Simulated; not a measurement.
**B_Si (+1) in a 72-atom cell of SiO2 (P3_121)**

Aim: the structure, spin and electronic states of B_Si in SiO2 (P3_121) with charge +1. The model is a cell of 72 host atoms with 1 Si taken out and 1 B put in.

Main program and level: unnamed code; plane-wave PAW DFT, r2SCAN; relaxation and single points of a defect supercell at fixed charge in a uniform background.

### 1. Starting point

The cell holds 72 atoms: 23 Si, 48 O and 1 B. Cell: a = 9.842 Å, b = 9.842 Å, c = 10.833 Å, α = 90.0°, β = 90.0°, γ = 120.0°. It derives from SiO2 (space group P3_121). Nearest the centre at fractional (0.266, 0.266, 0.500): B10 at 0.00 Å, O9 at 1.61 Å, O14 at 1.61 Å, O16 at 1.62 Å, O4 at 1.62 Å, Si30 at 3.06 Å, Si38 at 3.06 Å, Si12 at 3.06 Å. The cell carries charge +1.

Screening for the image-charge correction: ε∞ = (2.49, 2.49, 2.52), ε0 = (4.64, 4.64, 4.86), computed on the host (DFPT, PBEsol, on the r2SCAN cell), and a cell off the functional's own equilibrium shifts the ionic part.

The cell's shortest repeat is 9.8 Å.

The total moment is held at 2 μB.

### 2. Geometry, r2SCAN

Each atom starts 0.05 Å or so off its site in a random direction: a symmetric start keeps its symmetry, and would miss off-centre moves and Jahn–Teller distortions. Forces are taken at one point at (¼, ¼, ¼). The cell holds 1 electron fewer than the neutral one, with a uniform background that keeps it neutral on the whole. The moment is locked at 2 μB to get this spin state; other moments, where tried, are runs of their own.

The input, qp1_M2.relax/input.yaml:

```yaml
crystal:
  lattice:
    - [9.84220413, 0.0, 0.0]
    - [-4.92110207, 8.52359881, 0.0]
    - [0.0, 0.0, 10.83306953]
  atoms:
    - { symbol: Si, position: [0.26551436, 0.26551436, 0.0] }
    - { symbol: Si, position: [0.0, 0.23448564, 0.33333333] }
    - { symbol: Si, position: [0.23448564, 0.0, 0.16666667] }
    - { symbol: O, position: [0.13451903, 0.2066065, 0.39229212] }
    - { symbol: O, position: [0.2933935, 0.42791253, 0.05895878] }
    - { symbol: O, position: [0.07208747, 0.36548097, 0.22562545] }
    - { symbol: O, position: [0.2066065, 0.13451903, 0.10770788] }
    - { symbol: O, position: [0.36548097, 0.07208747, 0.27437455] }
    - { symbol: O, position: [0.42791253, 0.2933935, 0.44104122] }
    - { symbol: B, position: [0.26551436, 0.26551436, 0.5] }
    - { symbol: Si, position: [0.0, 0.23448564, 0.83333333] }
    - { symbol: Si, position: [0.23448564, 0.0, 0.66666667] }
    - { symbol: O, position: [0.13451903, 0.2066065, 0.89229212] }
    - { symbol: O, position: [0.2933935, 0.42791253, 0.55895878] }
    - { symbol: O, position: [0.07208747, 0.36548097, 0.72562545] }
    - { symbol: O, position: [0.2066065, 0.13451903, 0.60770788] }
    - { symbol: O, position: [0.36548097, 0.07208747, 0.77437455] }
    - { symbol: O, position: [0.42791253, 0.2933935, 0.94104122] }
    - { symbol: Si, position: [0.26551436, 0.76551436, 0.0] }
    - { symbol: Si, position: [0.0, 0.73448564, 0.33333333] }
    - { symbol: Si, position: [0.23448564, 0.5, 0.16666667] }
    - { symbol: O, position: [0.13451903, 0.7066065, 0.39229212] }
    - { symbol: O, position: [0.2933935, 0.92791253, 0.05895878] }
    - { symbol: O, position: [0.07208747, 0.86548097, 0.22562545] }
    - { symbol: O, position: [0.2066065, 0.63451903, 0.10770788] }
    - { symbol: O, position: [0.36548097, 0.57208747, 0.27437455] }
    - { symbol: O, position: [0.42791253, 0.7933935, 0.44104122] }
    - { symbol: Si, position: [0.26551436, 0.76551436, 0.5] }
    - { symbol: Si, position: [0.0, 0.73448564, 0.83333333] }
    - { symbol: Si, position: [0.23448564, 0.5, 0.66666667] }
    - { symbol: O, position: [0.13451903, 0.7066065, 0.89229212] }
    - { symbol: O, position: [0.2933935, 0.92791253, 0.55895878] }
    - { symbol: O, position: [0.07208747, 0.86548097, 0.72562545] }
    - { symbol: O, position: [0.2066065, 0.63451903, 0.60770788] }
    - { symbol: O, position: [0.36548097, 0.57208747, 0.77437455] }
    - { symbol: O, position: [0.42791253, 0.7933935, 0.94104122] }
    - { symbol: Si, position: [0.76551436, 0.26551436, 0.0] }
    - { symbol: Si, position: [0.5, 0.23448564, 0.33333333] }
    - { symbol: Si, position: [0.73448564, 0.0, 0.16666667] }
    - { symbol: O, position: [0.63451903, 0.2066065, 0.39229212] }
    - { symbol: O, position: [0.7933935, 0.42791253, 0.05895878] }
    - { symbol: O, position: [0.57208747, 0.36548097, 0.22562545] }
    - { symbol: O, position: [0.7066065, 0.13451903, 0.10770788] }
    - { symbol: O, position: [0.86548097, 0.07208747, 0.27437455] }
    - { symbol: O, position: [0.92791253, 0.2933935, 0.44104122] }
    - { symbol: Si, position: [0.76551436, 0.26551436, 0.5] }
    - { symbol: Si, position: [0.5, 0.23448564, 0.83333333] }
    - { symbol: Si, position: [0.73448564, 0.0, 0.66666667] }
    - { symbol: O, position: [0.63451903, 0.2066065, 0.89229212] }
    - { symbol: O, position: [0.7933935, 0.42791253, 0.55895878] }
    - { symbol: O, position: [0.57208747, 0.36548097, 0.72562545] }
    - { symbol: O, position: [0.7066065, 0.13451903, 0.60770788] }
    - { symbol: O, position: [0.86548097, 0.07208747, 0.77437455] }
    - { symbol: O, position: [0.92791253, 0.2933935, 0.94104122] }
    - { symbol: Si, position: [0.76551436, 0.76551436, 0.0] }
    - { symbol: Si, position: [0.5, 0.73448564, 0.33333333] }
    - { symbol: Si, position: [0.73448564, 0.5, 0.16666667] }
    - { symbol: O, position: [0.63451903, 0.7066065, 0.39229212] }
    - { symbol: O, position: [0.7933935, 0.92791253, 0.05895878] }
    - { symbol: O, position: [0.57208747, 0.86548097, 0.22562545] }
    - { symbol: O, position: [0.7066065, 0.63451903, 0.10770788] }
    - { symbol: O, position: [0.86548097, 0.57208747, 0.27437455] }
    - { symbol: O, position: [0.92791253, 0.7933935, 0.44104122] }
    - { symbol: Si, position: [0.76551436, 0.76551436, 0.5] }
    - { symbol: Si, position: [0.5, 0.73448564, 0.83333333] }
    - { symbol: Si, position: [0.73448564, 0.5, 0.66666667] }
    - { symbol: O, position: [0.63451903, 0.7066065, 0.89229212] }
    - { symbol: O, position: [0.7933935, 0.92791253, 0.55895878] }
    - { symbol: O, position: [0.57208747, 0.86548097, 0.72562545] }
    - { symbol: O, position: [0.7066065, 0.63451903, 0.60770788] }
    - { symbol: O, position: [0.86548097, 0.57208747, 0.77437455] }
    - { symbol: O, position: [0.92791253, 0.7933935, 0.94104122] }
  host:
    repeats: [2, 2, 2]
    atoms:
      - { symbol: Si, position: [0.53102872, 0.53102872, 0.0] }
      - { symbol: Si, position: [0.0, 0.46897128, 0.66666667] }
      # ... 7 more atoms of the perfect host
total_charge: 1
basis:
  ecutwfc: 500
  xc_grid: 2
hamiltonian:
  xc: r2scan
  pseudopotentials: { kind: paw, paw: { folder: soft_1 } }
kpoints:
  mp_grid: { grid: [1, 1, 1], shift: [0.25, 0.25, 0.25] }
magnetization:
  spin_polarized: true
  initial_magnetization: 2
  spin_locking: { lock_magnetization: hard }
scf:
  occupations: { method: fixed }
  max_iter: 80
output:
  forces: true
  charged_corrections:
    epsilon: [2.49, 2.49, 2.52]
    static_epsilon: [4.64, 4.64, 4.86]
    defect_position: [0.265514, 0.265514, 0.5]
relax:
  f_tol: 0.02
  max_steps: 80
  random_displacement: { amplitude: 0.05, seed: 957 }
checkpoint:
  write: "../qp1_M2.relax.run"
  compress: false
  write_wavefunctions: true
  write_every: 100000
```

Launch:

```
dft run input.yaml --threads 8 --pin off --max-ram 22609MiB --backend cpu --events-out ev --progress --plain --runs-dir out
```

Numbers of over 12 decimals in the logs are rounded to 6 here.

The program printed:

```text
[... repeated set-up lines and file paths are left out, and long positions are rounded to six places ...]
Warning: This run holds its total moment fixed (magnetization.spin_locking.lock_magnetization: hard) and mixes its density by anderson or broyden (scf.mixing.algorithm, typed or taken by auto). [...]
Engine: dft, aarch64-unknown-linux-gnu
Pseudopotentials: kind: paw
Pseudopotential: Si, paw, valence charge 4, recommended cutoff 500 eV (meta_gga), soft_1/Si.paw
Pseudopotential: O, paw, valence charge 6, recommended cutoff 500 eV (meta_gga), soft_1/O.paw
Pseudopotential: B, paw, valence charge 3, recommended cutoff 500 eV (meta_gga), soft_1/B.paw
Functional definition: r2SCAN
  parameter k0 = 0.174
  parameter k1 = 0.065
  parameter a1 = 4.9479
  exchange = r2scan_x(k0 = k0, k1 = k1, a1 = a1)
  correlation = r2scan_c
Crystal: 72 atoms, lattice volume = 908.797 Å³
Basis set: ecut = 500 eV, 23025 PW (Γ), exchange–correlation on 144×144×160 points (8 copies of the dense FFT grid, shifted against one another)
Bands: 264, of which v1, the nominal top of the filled ones, is band 191 counted from 1 (190 counted from 0)
Symmetry: 1 space group operations
k-points: 1
Non-local potential: Si, projectors of the file, l = 0: 2, l = 1: 2, l = 2: 1
Non-local potential: O, projectors of the file, l = 0: 2, l = 1: 2, l = 2: 1
Non-local potential: B, projectors of the file, l = 0: 2, l = 1: 2, l = 2: 1
PAW form: soft (Blöchl's): semilocal exchange-correlation on the pseudo side does not see the compensation charge
PAW frozen core: Si, regenerated for the run's functional (the file was generated under x = pbe(κ = 0.804, μ = 0.219515), c = pbe(β = 0.066725))
PAW frozen core: O, regenerated for the run's functional (the file was generated under x = pbe(κ = 0.804, μ = 0.219515), c = pbe(β = 0.066725))
PAW frozen core: B, regenerated for the run's functional (the file was generated under x = pbe(κ = 0.804, μ = 0.219515), c = pbe(β = 0.066725))
PAW one-centre angular grid: Si, 302 points (default); XC on 160 Gauss nodes
PAW one-centre angular grid: O, 302 points (default); XC on 160 Gauss nodes
PAW one-centre angular grid: B, 302 points (default); XC on 223 of its mesh's 2233 points in the sphere
Initial density: superposition of atomic densities (chi_scale 0.1, normalization cell, long waves kept (reshape's long-wave potential 0.11 eV rms))
Starting moments: Σ|m| = 2 μB on 72 of 72 sites
Initial wavefunctions: pseudopotential atomic-orbital guess
Functional: x = r2scan, c = r2scan; τ floored in thin density (d = 2e-4 eV/Å³)
SCF iter   1: F=—  HF=-42264.118625 eV  |F-HF|=—  |Δ(HF+E_count)|=         —  Δρ=6.92e-2 (↑6.70e-2 ↓6.92e-2)  dr2=1.51e2  dr2_τ=4.18e0  dr2_m=1.18e0  M=2.000 μB ∫|m|=2.084 μB  β_m=1.20  ethr=3.10e-3  ⟨swp⟩=7.0  Hψ=1742  notcnv=0  defer=140
preconditioner: auto → Resta (q_TF=auto, 2.361 Å⁻¹)  ε∞=2.6  [insulator: Δε(μ)=0.099 eV  Ē_g=19.078 eV  n_scr=212 (ndim 8)  ℏωp=24.1 eV  f_vac=0.006  ε∞_Penn≈2.6]
spin=Collinear: Resta preconditioning applied to the charge; magnetization (m = ρ↑ − ρ↓) channel mixes plain (no charge-response kernel on spin).
SCF iter   2: F=—  HF=-42233.935423 eV  |F-HF|=—  |Δ(HF+E_count)|=    3.02e1  Δρ=3.48e-2 (↑3.27e-2 ↓3.48e-2)  dr2=3.74e1  dr2_τ=5.16e-1  dr2_m=5.74e-1  M=2.000 μB ∫|m|=2.250 μB  β_m=1.20  ethr=3.10e-3  ⟨swp⟩=2.5  Hψ=936  notcnv=0  defer=140  κ⁻¹=1.0e0(r=1)
SCF iter   3: F=—  HF=-42231.844434 eV  |F-HF|=—  |Δ(HF+E_count)|=    2.09e0  Δρ=2.91e-2 (↑1.79e-2 ↓2.91e-2)  dr2=1.44e1  dr2_τ=2.70e-1  dr2_m=1.38e0  M=2.000 μB ∫|m|=2.586 μB  β_m=1.20  ethr=3.10e-3  ⟨swp⟩=2.5  Hψ=888  notcnv=0  defer=140  κ⁻¹=2.6e-1(r=2)
SCF iter   4: F=—  HF=-42231.901024 eV  |F-HF|=—  |Δ(HF+E_count)|=   5.66e-2  Δρ=1.72e-2 (↑1.46e-2 ↓1.72e-2)  dr2=4.95e0  dr2_τ=1.10e-1  dr2_m=3.17e-1  M=2.000 μB ∫|m|=2.364 μB  β_m=1.20  ethr=3.10e-3  ⟨swp⟩=2.5  Hψ=401  notcnv=0  defer=141  κ⁻¹=8.8e-2(r=3)
SCF iter   5: F=—  HF=-42232.342798 eV  |F-HF|=—  |Δ(HF+E_count)|=   4.42e-1  Δρ=1.38e-2 (↑1.06e-2 ↓1.38e-2)  dr2=2.81e0  dr2_τ=6.67e-2  dr2_m=2.15e-1  M=2.000 μB ∫|m|=2.358 μB  β_m=1.20  ethr=1.29e-3  ⟨swp⟩=2.0  Hψ=765  notcnv=0  defer=141  κ⁻¹=3.7e-2(r=4)
SCF iter   6: F=—  HF=-42232.484200 eV  |F-HF|=—  |Δ(HF+E_count)|=   1.41e-1  Δρ=8.61e-3 (↑7.94e-3 ↓8.61e-3)  dr2=1.20e0  dr2_τ=2.59e-2  dr2_m=2.73e-2  M=2.000 μB ∫|m|=2.312 μB  β_m=1.20  ethr=7.35e-4  ⟨swp⟩=2.0  Hψ=472  notcnv=0  defer=142  κ⁻¹=6.7e-3(r=5)
SCF iter   7: F=—  HF=-42232.709341 eV  |F-HF|=—  |Δ(HF+E_count)|=   2.25e-1  Δρ=1.07e-2 (↑3.40e-3 ↓1.07e-2)  dr2=1.38e0  dr2_τ=3.31e-2  dr2_m=2.48e-1  M=2.000 μB ∫|m|=2.389 μB  β_m=1.20  ethr=3.14e-4  ⟨swp⟩=3.0  Hψ=690  notcnv=0  defer=142  κ⁻¹=6.4e-3(r=6)
SCF iter   8: F=—  HF=-42232.727125 eV  |F-HF|=—  |Δ(HF+E_count)|=   1.78e-2  Δρ=6.31e-3 (↑1.94e-3 ↓6.31e-3)  dr2=6.01e-1  dr2_τ=9.38e-3  dr2_m=7.00e-2  M=2.000 μB ∫|m|=2.350 μB  β_m=1.20  ethr=3.14e-4  ⟨swp⟩=2.0  Hψ=618  notcnv=0  defer=142  κ⁻¹=9.3e-4(r=7)
SCF iter   9: F=—  HF=-42232.713026 eV  |F-HF|=—  |Δ(HF+E_count)|=   1.41e-2  Δρ=3.16e-3 (↑1.18e-3 ↓3.16e-3)  dr2=1.74e-1  dr2_τ=2.91e-3  dr2_m=2.09e-2  M=2.000 μB ∫|m|=2.328 μB  β_m=1.20  ethr=1.57e-4  ⟨swp⟩=2.5  Hψ=624  notcnv=0  defer=142  κ⁻¹=6.2e-4(r=8)
[...]
relax step  16: F+E_penalty+E_count = -42237.27174900 eV  Δ(F+E_penalty+E_count) = -8.524e-4 eV  max|allowed force component| = 2.420e-2 eV/Å  Δτ_max = 0.0307 Å  (13 SCF iters, dr2 threshold 6.02e-7 eV, accepted)
[...]
relax step  17: F+E_penalty+E_count = -42237.27210407 eV  Δ(F+E_penalty+E_count) = -3.551e-4 eV  max|allowed force component| = 1.850e-2 eV/Å  Δτ_max = 0.0043 Å  (10 SCF iters, accepted)
NSCF: frozen V_eff on 1 k-points
the band table was solved once a step of the walk had ended and its energy, with any forces and stress, was formed, with the checks that follow a solve (2800 applications of the Hamiltonian). They found nothing against the state; [...]
iter 1 solved again at ethr=4.69e-12 eV; its pass at ethr=3.10e-3 eV (dr2=1.79e-8 eV) is discarded
SCF iter   1: F=—  HF=-42237.272104 eV  |F-HF|=—  |Δ(HF+E_count)|=         —  Δρ=9.98e-7 (↑9.73e-7 ↓9.98e-7)  dr2=1.80e-8  dr2_τ=4.77e-10  dr2_m=3.36e-10  M=2.000 μB ∫|m|=2.293 μB  β_m=1.20  ethr=4.69e-12  ⟨swp⟩=1.0  Hψ=1468  notcnv=0
SCF iter   2: F=-42237.272104 eV  HF=-42237.272104 eV  |F-HF|=1.20e-8  |Δ(HF+E_count)|=   8.59e-9  Δρ=7.02e-7 (↑6.95e-7 ↓7.02e-7)  dr2=9.53e-9  dr2_τ=2.27e-10  dr2_m=4.66e-11  M=2.000 μB ∫|m|=2.293 μB  ethr=4.69e-12  ⟨swp⟩=2.0  Hψ=918  notcnv=0
SCF 18 converged in 2 iterations: F = -42237.272104 eV  dr2 = 9.53e-9
NSCF: frozen V_eff on 1 k-points
the band table was solved once a step of the walk had ended and its energy, with any forces and stress, was formed, with the checks that follow a solve (1857 applications of the Hamiltonian). They found nothing against the state; [...]
SCF converged after 2 iterations
Stability not checked: this state was not tested for a lower state beside it, because the mixer in use, unlike msr1, does not test its closes by its own steps (another_mixer; see scf.mixing.algorithm and scf.lower_state_search)
Magnetization: 2.0000 μB (192.0000 up, 190.0000 down)
Absolute magnetization: 2.2926 μB (∫|ρ↑−ρ↓|, with the PAW one-centre terms)
Spin contamination: 0.0085 ħ² per cell (⟨S²⟩ above its minimum at these occupations)
Per-site moments (μB) at R_I (Å): [(-0.00018089, 0.663870), (-0.00196455, 0.663011), (-0.000211118, 0.664098), [... 69 left out ...]
Free energy (F): -42237.272104 eV
Harris-Foulkes:  -42237.272104 eV  (|F-HF|=1.20e-8)
Internal energy: -42237.272104 eV  (E = F + TS)
E sigma→0 (E₀):  -42237.272104 eV
Fermi energy:    1.891897 (↑ 1.870451, ↓ 1.891897) eV
--- Per-component energies (eV) ---
  E_band       = -2005.389851
  E_kinetic    = 9377.146966
  E_local      = -23605.215100  (includes V_loc(G=0)·N_el)
  E_nonlocal   = 2976.289118
  E_hartree    = 8657.480005
  E_xc         = -4683.930717
  E_vxc        = -6190.513355  (∫ρ·V_xc dr)
  E_paw        = -19961.984077  (= ΣΔE_a)
  E_vpaw       = -2266.499902  (= ΣTr[D̂ρ^β])
  E_aug_tail   = 0.013483  (compensation charges beyond the density's cutoff)
  E_vtau       = 388.429623  (kinetic-family band-sum trace: ∫τ·v_τ [+ j·A + Jᵃ·Aᵃ] dr)
  E_ewald      = -14993.762204
  E_core_change = -3.309578  (= ΣΔE_core)
  E_smearing   = -0.000000  (= −TS)
  E_closure    = 0.000000  (closes the sum)
  E_deformation_potential = 11.723310  (in the stress; not in F)
  Σ components = -42237.272104   (vs F -42237.272104, Δ=0.00e0)
--- Forces (eV/Å), atoms counted from 1 ---
  atom   1  Si    -0.00004320     0.00940122     0.00473596
  atom   2  Si     0.01776191     0.00209674     0.00588204
  [... 1 atom left out ...]
  atom   4  O      0.00291478    -0.00782909     0.00098545
  [... 4 atoms left out ...]
  atom   9  O     -0.00624709    -0.00010252    -0.00020763
  atom  10  B     -0.00818168     0.00363372    -0.00095613
  [... 1 atom left out ...]
  atom  12  Si    -0.00957924     0.00414304    -0.01399474
  [... 1 atom left out ...]
  atom  14  O      0.00758944    -0.00445869    -0.00646173
  [... 1 atom left out ...]
  atom  16  O     -0.00172666     0.01072382     0.00686814
  [... 13 atoms left out ...]
  atom  30  Si     0.00300000    -0.01846974     0.00429598
  [... 1 atom left out ...]
  atom  32  O      0.00086495    -0.00294374     0.00215292
  [... 5 atoms left out ...]
  atom  38  Si    -0.01056686     0.00082431    -0.01121338
  [... 34 atoms left out ...]
  max |Σ_I F_I| component: 2.80e-3 eV/Å
--- Charged-cell corrections in eV (Makov–Payne, q = +1.000 e, ε = [4.640, 4.640, 4.860]) ---
  F (periodic)     = -42237.272104  (uncorrected; the corrections below are reported, never added to it)
  E_corr1          = +0.447975  (monopole, q²α_M/2ε̄L, of the cell on which ε is isotropic)
  F Makov-Payne    = -42236.824130  (F + E_corr1; no measured alignment; for a localised charge, not one spread in a band: unchecked)
  no potential alignment in this run, which stands beside a crystal: run the host's input off dft write-host-input, and read the two finished runs by dft place-levels (neither reads a slab, a wire or a sheet, whose cell leaves a vacuum)
--- Band table (eV) ---
  k-point 0 ↑: bands = ["-18.9971", "-18.2771", "-18.2502", "-18.1527", [... 256 left out ...] "14.8759", "14.9397", "14.9574", "15.0333"]
  k-point 0 ↓: bands = ["-18.5113", "-18.1933", "-18.1736", "-18.0904", [... 256 left out ...] "14.8915", "14.9569", "14.9703", "15.0473"]
--- Relaxed structure (17 steps of the walk, 15 accepted, 0 SCFs on fresh bases) ---
  F+E_penalty+E_count = -42237.27210407 eV   max|allowed force component| = 1.850e-2 eV/Å
  atoms:
    - { symbol: Si, position: [0.261483, 0.262462, -0.000190] }
    - { symbol: Si, position: [0.001750, 0.236265, 0.337584] }
    [... 1 atom left out ...]
    - { symbol: O, position: [0.137089, 0.213847, 0.407496] }
    [... 4 atoms left out ...]
    - { symbol: O, position: [0.403143, 0.294394, 0.433325] }
    - { symbol: B, position: [0.258756, 0.257457, 0.498405] }
    [... 1 atom left out ...]
    - { symbol: Si, position: [0.236372, -0.000193, 0.662850] }
    [... 1 atom left out ...]
    - { symbol: O, position: [0.290523, 0.395017, 0.570714] }
    [... 1 atom left out ...]
    - { symbol: O, position: [0.214627, 0.131975, 0.586260] }
    [... 13 atoms left out ...]
    - { symbol: Si, position: [0.233473, 0.485063, 0.667504] }
    [... 1 atom left out ...]
    - { symbol: O, position: [0.286562, 0.909724, 0.565383] }
    [... 5 atoms left out ...]
    - { symbol: Si, position: [0.486904, 0.234065, 0.332547] }
    [... 34 atoms left out ...]
```

Wall time 7.9 min (8 threads of Arm Neoverse V2, shared host); peak memory 3.7 GiB.

The steps of the relaxation:

```tsv
step	energy less that of the first step (eV)	largest force component (eV/Å)
1	0.0000	4.1150
2	-2.7840	2.7684
3	-4.4672	0.4901
4	-4.4861	0.3707
5	-4.5300	0.1425
6	-4.5357	0.0867
7	-4.5359	0.1265
8	-4.5392	0.0615
9	-4.5407	0.0430
10	-4.5368	0.1367
11	-4.5419	0.0305
12	-4.5412	0.1040
13	-4.5427	0.0424
14	-4.5432	0.0357
15	-4.5437	0.0296
16	-4.5445	0.0242
17	-4.5449	0.0185
```

Relaxation steps 10, 12 were tried and not accepted.

The atoms that moved most (Å, from the sites as typed, ahead of the random displacement):

```tsv
atom	dx	dy	dz	length
O14	0.135	-0.281	0.128	0.337
O34	0.165	-0.193	-0.193	0.319
O9	-0.248	0.008	-0.082	0.261
O40	-0.207	0.036	0.152	0.259
O16	0.093	-0.023	-0.231	0.250
O4	-0.009	0.061	0.166	0.177
O32	0.023	-0.156	0.071	0.173
O6	0.079	0.056	0.108	0.145
```

The largest force component ends at 0.0185 eV/Å, within the tolerance of 0.02 eV/Å. The energy fell by 4.54 eV, counted from the randomly displaced start.

Neighbours of B10 at the end:

```tsv
atom	distance (Å)
O4	1.440
O16	1.443
O14	1.456
O9	1.460
Si38	2.973
Si2	2.992
Si30	2.999
Si12	3.016
```

(Part 1 of 2 ends here.)

[Logs are printed without paths, hosts, clocks, repeated set-up lines and the standing remarks that a program may print on its own settings, such as how far it seeks lower states.]

[Hosts, paths, dates, database ids (printed as entryN), source tags and the programs' standing remarks are cut or masked in the printed files.]

[A defect's name tells the site on which it was built; relaxed atoms can leave that site.]

[For some hosts the program warned that the k-mesh of the response run may be too coarse for force constants and the static dielectric constant; such warnings are not shown here.]
